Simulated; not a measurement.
# Al_B (+1) in a 54-atom cell of BP (F-43m), part 2 of 2

One charge state (+1) of a substitutional impurity in BP (F-43m), run in a cell of 54 host atoms with 1 B taken out and 1 Al put in.

Plane-wave PAW DFT, r2SCAN; relaxation and single points of a defect supercell at fixed charge in a uniform background.

So far: Set-up; Relaxation, r2SCAN.

## 3. Single point on the relaxed structure

Level of this step: plane-wave PAW DFT, r2SCAN; single point of a charged defect supercell on the structure relaxed with r2SCAN; PAW set soft_1.

This run also reports how far each state near the gap is spread, and the spin density at the nuclei.

qp1_M1.point/input.yaml

```yaml
crystal:
  checkpoint: "../qp1_M1.relax.run"
  host: checkpoint
total_charge: 1
basis:
  ecutwfc: 500
  xc_grid: 2
hamiltonian:
  xc: r2scan
  pseudopotentials: { kind: paw, paw: { folder: soft_1 } }
kpoints:
  mp_grid: { grid: [2, 2, 2], shift: [0.5, 0.5, 0.5] }
magnetization:
  spin_polarized: true
  initial_magnetization: 1
  spin_locking: { lock_magnetization: hard }
scf:
  occupations: { method: fixed }
  max_iter: 100
output:
  forces: true
  eigenvalues: true
  charged_corrections:
    epsilon: 9.31
    static_epsilon: 9.42
    defect_position: [0.666667, 0.333333, 0.666667]
  eigenstates: { localisation: true }
  populations: true
  efg: {}
  band_densities: [{ bands: [v1, v1] }, { bands: [c1, c1] }]
  write_density: true
  write_potential: true
  volumetric_format: npy
checkpoint:
  read: "../qp1_M1.relax.run"
  write: "../qp1_M1.point.run"
  compress: false
  write_wavefunctions: false
  write_every: 100000
```

Started as:

```sh
$ dft run input.yaml --threads 4 --pin off --max-ram 7536MiB --backend cpu --events-out ev --progress --plain --runs-dir out
```

Numbers of over 12 decimals in the logs are rounded to 6 here.

The log of the run:

```text
[...]
crystal.checkpoint: the structure is that of <dir>, a `relax` run, at its step 11: its result, under r2scan at a charge of 1 e; 54 atoms read, 0 with a starting moment; crystal.structure_sha256 for this input is
[...]
Crystal: 54 atoms, lattice volume = 630.129 Å³
Basis set: ecut = 500 eV, 16049 PW (Γ), exchange–correlation on 144×144×144 points (8 copies of the dense FFT grid, shifted against one another)
Bands: 162, of which v1, the nominal top of the filled ones, is band 108 counted from 1 (107 counted from 0)
Symmetry: 1 space group operations
[...]
k-points: 4 of 8 (time reversal used)
[...]
Stability of the state it starts from, as read at its close in the collinear treatment: not read, because the mixer in use, unlike msr1, does not test its closes by its own steps (another_mixer); its run was given moments
Starting moments: Σ|m| = 1 μB on 54 of 54 sites; this step starts from the density that it was given
[...]
SCF iter   1: F=—  HF=-25141.181279 eV  |F-HF|=—  |Δ(HF+E_count)|=         —  Δρ=8.68e-7 (↑8.66e-7 ↓8.68e-7)  dr2=1.36e-8  dr2_τ=4.65e-11  dr2_m=3.27e-12  M=1.000 μB ∫|m|=1.070 μB  β_m=1.20  ethr=2.01e-11  ⟨swp⟩=3.0  Hψ=3058  notcnv=0
[...]
SCF iter   2: F=-25141.181279 eV  HF=-25141.181279 eV  |F-HF|=2.63e-9  |Δ(HF+E_count)|=   1.96e-9  Δρ=6.64e-7 (↑6.57e-7 ↓6.64e-7)  dr2=7.59e-9  dr2_τ=2.69e-11  dr2_m=3.12e-12  M=1.000 μB ∫|m|=1.070 μB  ethr=6.34e-12  ⟨swp⟩=7.9  Hψ=5737  notcnv=0
SCF 1 converged in 2 iterations: F = -25141.181279 eV  dr2 = 7.59e-9
[...]
this state was not tested for a lower state beside it, because the mixer in use, unlike msr1, does not test its closes by its own steps (another_mixer; see scf.mixing.algorithm and scf.lower_state_search)
SCF converged after 2 iterations
Magnetization: 1.0000 μB (108.0000 up, 107.0000 down)
Absolute magnetization: 1.0718 μB (∫|ρ↑−ρ↓|, with the PAW one-centre terms)
[...]
Per-site moments (μB) at R_I (Å): [(0.00621156, 0.807411), (0.018035, 0.800276), (0.00627609, 0.807691), [... 51 left out ...]
Free energy (F): -25141.181279 eV
[...]
Internal energy: -25141.181279 eV  (E = F + TS)
E sigma→0 (E₀):  -25141.181279 eV
Fermi energy:    9.296829 (↑ 9.231087, ↓ 9.296829) eV
[...]
--- Forces (eV/Å), atoms counted from 1 ---
  atom   1  B     -0.00081819     0.00120012     0.00040372
  atom   2  P      0.00189005    -0.00108796    -0.00169285
  [... 2 atoms left out ...]
  atom   5  B     -0.00488250     0.00402706    -0.00123798
  [... 16 atoms left out ...]
  atom  22  P      0.00305845    -0.00285638     0.00184738
  [... 1 atom left out ...]
  atom  24  P      0.00200000    -0.00699268     0.00231971
  atom  25  B     -0.00216560     0.00372298    -0.00038348
  [... 2 atoms left out ...]
  atom  28  P      0.00528193    -0.00461428    -0.00023257
  [... 8 atoms left out ...]
  atom  37  B     -0.00454171     0.00127260    -0.00082127
  [... 2 atoms left out ...]
  atom  40  P      0.00852877    -0.00897859    -0.00539288
  atom  41  B     -0.00226987    -0.00151006    -0.00051222
  [... 1 atom left out ...]
  atom  43  B     -0.00066758     0.00302472    -0.00025038
  [... 3 atoms left out ...]
  atom  47  Al    -0.00595676     0.01248444     0.00406951
  [... 7 atoms left out ...]
  max |Σ_I F_I| component: 2.70e-3 eV/Å
--- PAW observables at the nuclei: V_zz in 10²¹ V/m², potentials from the cell's mean, atoms counted from 1 ---
  [... 8 lines on atoms farther from the defect left out ...]
  atom   5  B  V_zz =    -0.073850   η = 0.9140   by run symmetry: allowed
            electrostatic potential = -325.946644 V   contact ρ = 485.103775 e/Å³   contact ρ_s (e/Å³): all electrons +0.007157, valence +0.026313
  [... 32 lines on atoms farther from the defect left out ...]
  atom  22  P  V_zz =    -5.682600   η = 0.0653   by run symmetry: allowed
[...]
atom  24  P  V_zz =    -4.070260   η = 0.1694   by run symmetry: allowed
[...]
atom  25  B  V_zz =    +0.146720   η = 0.1952   by run symmetry: allowed
[...]
atom  28  P  V_zz =    -4.334433   η = 0.1685   by run symmetry: allowed
[...]
atom  37  B  V_zz =    -0.103501   η = 0.6943   by run symmetry: allowed
[...]
atom  40  P  V_zz =    -3.365880   η = 0.0856   by run symmetry: allowed
[...]
atom  41  B  V_zz =    -0.234339   η = 0.1653   by run symmetry: allowed
[...]
atom  43  B  V_zz =    -0.148529   η = 0.2918   by run symmetry: allowed
[...]
atom  47  Al V_zz =    -1.000586   η = 0.7197   by run symmetry: allowed
[...]
--- Charged-cell corrections in eV (Makov–Payne, q = +1.000 e, ε = 9.310 of the electrons, 9.420 with the ions) ---
[...]
E_corr1          = +0.260537  (monopole, q²α_M/2εL)
  F Makov-Payne    = n/a  (the rows are of the electrons' constant alone; dft place-levels tells what screens the charge)
[...]
--- Band table (eV; the first three rows and the last of 8) ---
[...]
[... further k-points left out ...]
--- Löwdin populations: 54 sites ---
  site symbol       q [e]    m [muB]
     0      B      3.6243     0.0093
     1      P      4.2574     0.0298
  [... 2 atoms left out ...]
     4      B      3.6225     0.0305
  [... 16 atoms left out ...]
    21      P      4.5555     0.0098
  [... 1 atom left out ...]
    23      P      4.5333     0.0575
    24      B      3.6208     0.0329
  [... 2 atoms left out ...]
    27      P      4.5370     0.0514
  [... 8 atoms left out ...]
    36      B      3.6253     0.0248
  [... 2 atoms left out ...]
    39      P      4.5240     0.0731
    40      B      3.6283     0.0174
  [... 1 atom left out ...]
    42      B      3.6292     0.0176
  [... 3 atoms left out ...]
    46     Al      2.5637     0.0460
  [... 7 atoms left out ...]
  spilling = 0.008276 (of n_electrons = 215.000000)
--- Band densities, each state counted as filled ---
  window                                       electrons  max residual (eV)  cut levels
  bands: [v1, v1]                    1.000000 + 1.000000             1.1e-5           0
  bands: [c1, c1]                    1.000000 + 1.000000             1.1e-5           0
```

Run time: 48 s. Hardware: 4 threads of Arm Neoverse V2, shared host; peak memory 3 GiB.

States next to the filling edge at the first k-point, on the run's own zero (eigenstates.tsv). The participation number counts the atoms that a state is spread over, of 54; bands count from 0.

```
spin  band  energy (eV)  occupation  participation  largest share on  share
down   101        7.938        1.00           42.6               P42   0.04
down   102        7.962        1.00           42.1               P30   0.05
down   103        8.410        1.00           34.7               P28   0.08
down   104        8.441        1.00           35.4               P40   0.09
down   105        8.489        1.00           30.3               P22   0.10
down   106        9.297        1.00           38.0               P28   0.07
down   107        9.351        0.00           37.3               P40   0.08
down   108       11.156        0.00           53.5              Al47   0.02
down   109       11.191        0.00           53.1                P2   0.02
down   110       11.191        0.00           53.2               P32   0.02
down   111       11.483        0.00           51.3               P42   0.03
  up   102        7.902        1.00           41.6               P30   0.05
  up   103        8.338        1.00           34.5               P28   0.08
  up   104        8.341        1.00           35.0               P40   0.09
  up   105        8.467        1.00           31.2               P22   0.10
  up   106        9.217        1.00           41.7               P28   0.06
  up   107        9.231        1.00           42.5               P40   0.06
  up   108       11.133        0.00           53.5              Al47   0.02
  up   109       11.167        0.00           53.1                P2   0.02
  up   110       11.174        0.00           53.1               P32   0.02
  up   111       11.462        0.00           51.4               P30   0.03
  up   112       11.467        0.00           51.3               P42   0.03
```

Löwdin populations of the atoms near the centre, and their excess over far atoms of the same element, which can also hold differences between inequivalent host sites (the log counts sites from 0):

```
atom  distance from the centre (Å)  electrons  excess
Al47                          0.01      2.564       -
 P22                          2.18      4.556   0.286
 P24                          2.19      4.533   0.264
 P28                          2.20      4.537   0.268
 P40                          2.21      4.524   0.255
 B37                          3.23      3.625   0.004
 B25                          3.24      3.621   0.000
  B5                          3.24      3.623   0.002
```

The atoms' spheres hold 0.56 of the 1 μB, none over 0.03 μB.

Contact couplings A = (2/3) μ0 ge μB gN μN ρs / (2S h), for each element's most abundant magnetic isotope:

```
atom  isotope  distance from the centre (Å)  contact spin density (e/Å³)  A (MHz)
 P40      31P                          2.21                        0.138     37.1
 P24      31P                          2.19                        0.100     26.9
 P28      31P                          2.20                       0.0857     23.0
 P32      31P                          4.93                       0.0414     11.1
 P16      31P                          4.95                       0.0409     11.0
  P2      31P                          4.93                       0.0408     10.9
  P4      31P                          4.93                       0.0303      8.1
Al47     27Al                          0.01                       0.0422      7.3
 P20      31P                          4.94                       0.0225      6.0
 P34      31P                          4.93                       0.0191      5.1
```

Spin density in the ac plane at fractional y = 0.333, through the centre, with atoms of B and Al within 0.45 Å of it.

Values in units of 1e-2 e/Å³, 13 rows by 16 columns, each cell a mean:
```
0.3 0.6 0.4 0.0 0.0 0.6 1.4 0.8 0.2 0.0 0.1 0.7 0.7 0.4 0.0 0.0
0.0 0.1 0.2 0.1 0.0 0.1 0.2 0.1 0.5 1.2 0.4 0.1 0.2 0.2 0.1 0.1
0.0 0.0 0.0 0.2 0.4 0.1 0.0 0.0 0.5 1.9 1.4 0.2 0.0 0.0 0.4 0.4
0.1 0.1 0.1 0.2 0.7 0.3 0.1 0.0 0.1 0.5 0.4 0.1 0.2 0.1 0.3 0.8
0.5 1.4 0.9 0.1 0.2 0.3 0.7 0.4 0.1 0.0 0.0 0.3 1.7 1.5 0.2 0.2
0.0 0.5 1.0 0.3 0.0 0.1 0.3 0.5 0.1 0.0 0.0 0.2 1.5 2.4 0.8 0.0
0.3 0.0 0.1 0.2 0.4 0.2 0.0 0.0 0.1 0.3 0.2 0.0 0.2 0.3 0.2 0.4
0.3 0.0 0.0 0.1 0.5 0.3 0.0 0.0 0.1 0.5 0.5 0.1 0.0 0.0 0.4 1.2
0.6 0.9 0.5 0.1 0.1 0.2 0.4 0.3 0.1 0.2 0.3 0.3 0.2 0.1 0.2 0.9
0.8 2.1 1.7 0.4 0.0 0.0 0.5 0.6 0.3 0.0 0.1 0.5 0.6 0.3 0.0 0.0
0.0 0.3 0.3 0.3 0.7 0.2 0.0 0.1 0.2 0.5 0.3 0.1 0.1 0.1 0.2 0.1
0.1 0.0 0.0 0.6 1.8 0.7 0.0 0.0 0.1 0.8 0.9 0.1 0.0 0.0 0.2 0.4
0.1 0.1 0.0 0.2 1.2 0.7 0.2 0.4 0.1 0.1 0.6 0.1 0.1 0.0 0.1 0.4
```
Columns run along a (9.6 Å), rows up along c (9.6 Å). Atoms in or near the plane, at fractional coordinates: B at (0.00, 0.00), B at (0.00, 0.33), B at (0.00, 0.67), B at (0.33, 0.00), B at (0.33, 0.33), B at (0.33, 0.67), B at (0.67, 0.00), B at (0.67, 0.33), Al at (0.67, 0.67).

Valence density in the ac plane at fractional y = 0.333, through the centre, with atoms of B and Al within 0.45 Å of it. It is the smooth field of the valence electrons, not physical close to the nuclei.

Ten even steps from '0' (0.06 e/Å³) to '9' (0.76 e/Å³), each cell a mean:
```
799766799799876799789766799
778887898767777787767887898
433577776433467775333577776
311136875310135775211136776
310013786310012565210013687
520002588520001233210001589
852112489741001110111001479
686433687675322210002222477
799866799798655541002455689
878897899878877774112577789
544577787534677775311357777
421136886311246775210135776
420013787310024785210013587
620002588520002588410001479
852112479742112489742101479
676333577675333587675323577
789766799789766799789766799
778987898777887899878887899
434577776433577787544577777
311236886311136886311136786
310014797310013797310013787
520002599520002599620002588
842112489852112489852112479
575323586686444687586323577
```
Columns run along a (9.6 Å), rows up along c (9.6 Å). Atoms in or near the plane, at fractional coordinates: B at (0.00, 0.00), B at (0.00, 0.33), B at (0.00, 0.67), B at (0.33, 0.00), B at (0.33, 0.33), B at (0.33, 0.67), B at (0.67, 0.00), B at (0.67, 0.33), Al at (0.67, 0.67).

Electrostatic potential energy in the ac plane at fractional y = 0.333, through the centre, with atoms of B and Al within 0.45 Å of it. With pseudopotentials it is smooth inside the atoms' cores, unlike the true potential.

Values in eV, 13 rows by 16 columns, each cell a mean:
```
-22  -4   0  -7  -3 -18 -11   2  -9  -3 -11 -19   2  -4  -5  -6
  7   8   3 -17 -11   6   8   8  -3  -6   6   8   8  -3 -20  -4
  9  12  11   5   1   7  11  11   8   2   4  10  12  10   3   2
-11   8  11   8 -13 -15   6  11   7  -4   2  -1   8  11   6 -17
-30  -6   3   1  -8 -29 -13   6   5   0   5   5  -1   7   5 -14
  1   4   0 -21  -9   2   3   3 -11  -4   2  -2   1   3 -11  -4
  7  11   9  -1  -5   6  11  10   0  -4   6  10  10   9   0  -4
  1  11  11   8  -4  -4   9  12  10   1  -5   7  12  11   6  -6
-29  -1   7   6 -12 -31 -11   7   6  -3 -30 -20   6   7   5 -23
-12  -2  -2 -16  -4  -7  -6   3 -14  -9  -5 -11   3  -8 -13  -2
  9  10   7 -10 -10   6  10   9  -4 -14   2  10  10   2 -14  -4
  7  12  12   8   0   4  11  12  10   3   1   9  12  11   6   0
-21   5  10   7 -17 -27  -2   8   7  -4 -29 -14   8  10   4 -25
```
Columns run along a (9.6 Å; values clipped at the 3rd and 97th percentile), rows up along c (9.6 Å). Atoms in or near the plane, at fractional coordinates: B at (0.00, 0.00), B at (0.00, 0.33), B at (0.00, 0.67), B at (0.33, 0.00), B at (0.33, 0.33), B at (0.33, 0.67), B at (0.67, 0.00), B at (0.67, 0.33), Al at (0.67, 0.67).

From the caveats of place-levels on the r2SCAN run of this state at a 2×2×2 shifted mesh, each cut to its opening words:

- charge +1 (1 μB): it parts from the run at its places by a charge that spreads by about 2.5 Å along one vector (1.4 Å or more is wide), by its potential at epsilon 9.31, taken [...]
- charge +1 (1 μB): a band-filling correction moves a carrier to the host's band edge, which changes its energy by -0.391 eV
- charge +1 (1 μB): filled levels lie above empty ones at the fixed electron count
- charge +1 (1 μB): flagged: stability check not made

## 4. Summary of results

```
charge                                                                 : +1
total moment                                                           : 1.00 μB, locked in the input
energy gained in the first finished relaxation of this state as set up : 4.09 eV, from the randomly displaced start
largest displacement from the ideal sites                              : 0.24 Å
neighbours of Al47                                                     : P 2.18, P 2.20, P 2.20, P 2.21, B 3.24, B 3.24, B 3.24, B 3.24, B 3.24, B 3.24, B 3.24, B 3.25, B 3.25, B 3.25 Å
move of Al47 off its site                                              : 0.00 Å
states at the filling edge                                             : highest filled above lowest empty
```

**Reading.** At charge +1 the cell relaxes by 4.09 eV from its start (a figure that depends in part on that start) in its first finished relaxation; after the last one (r2SCAN) atoms stand up to 0.24 Å from the ideal sites. place-levels (r2SCAN) holds charge +1 at 1 μB, and puts (+1/0) at -0.04 eV (with band filling) above the valence top, with a gap of 1.41 eV. The energy fell by 4.085 eV from the randomly displaced start; against the sites as typed, P40 ends farthest off, by 0.24 Å, once the mean shift is taken out. Against a neutral run at the same places, place-levels reads the difference in charge as wide (2.48 Å where it is widest against the cell, wide from 1.36 Å); the carrier so read can be that of either run. Under r2SCAN at a 2×2×2 shifted mesh, the highest filled level lies above the lowest empty one, over k-points or spin channels, which fixed occupations don't describe. Under r2SCAN at a 2×2×2 shifted mesh, the place-levels run that reads this state adds a band-filling term of -0.39 eV, which it does where it finds carriers beyond a band edge of the host. Under r2SCAN the spin or a carrier reads as spread out; as far as it is, those hyperfine couplings shrink as the cell grows and aren't those of a centre alone. Keep in mind: r2SCAN makes the gap too small and tends to spread out bound carriers.

[Logs are printed without paths, hosts, clocks, repeated set-up lines and the standing remarks that a program may print on its own settings, such as how far it seeks lower states.]

[Hosts, paths, dates, database ids (printed as entryN), source tags and the programs' standing remarks are cut or masked in the printed files.]

[A defect's name tells the site on which it was built; relaxed atoms can leave that site.]

[For some hosts the program warned that the k-mesh of the response run may be too coarse for force constants and the static dielectric constant; such warnings are not shown here.]
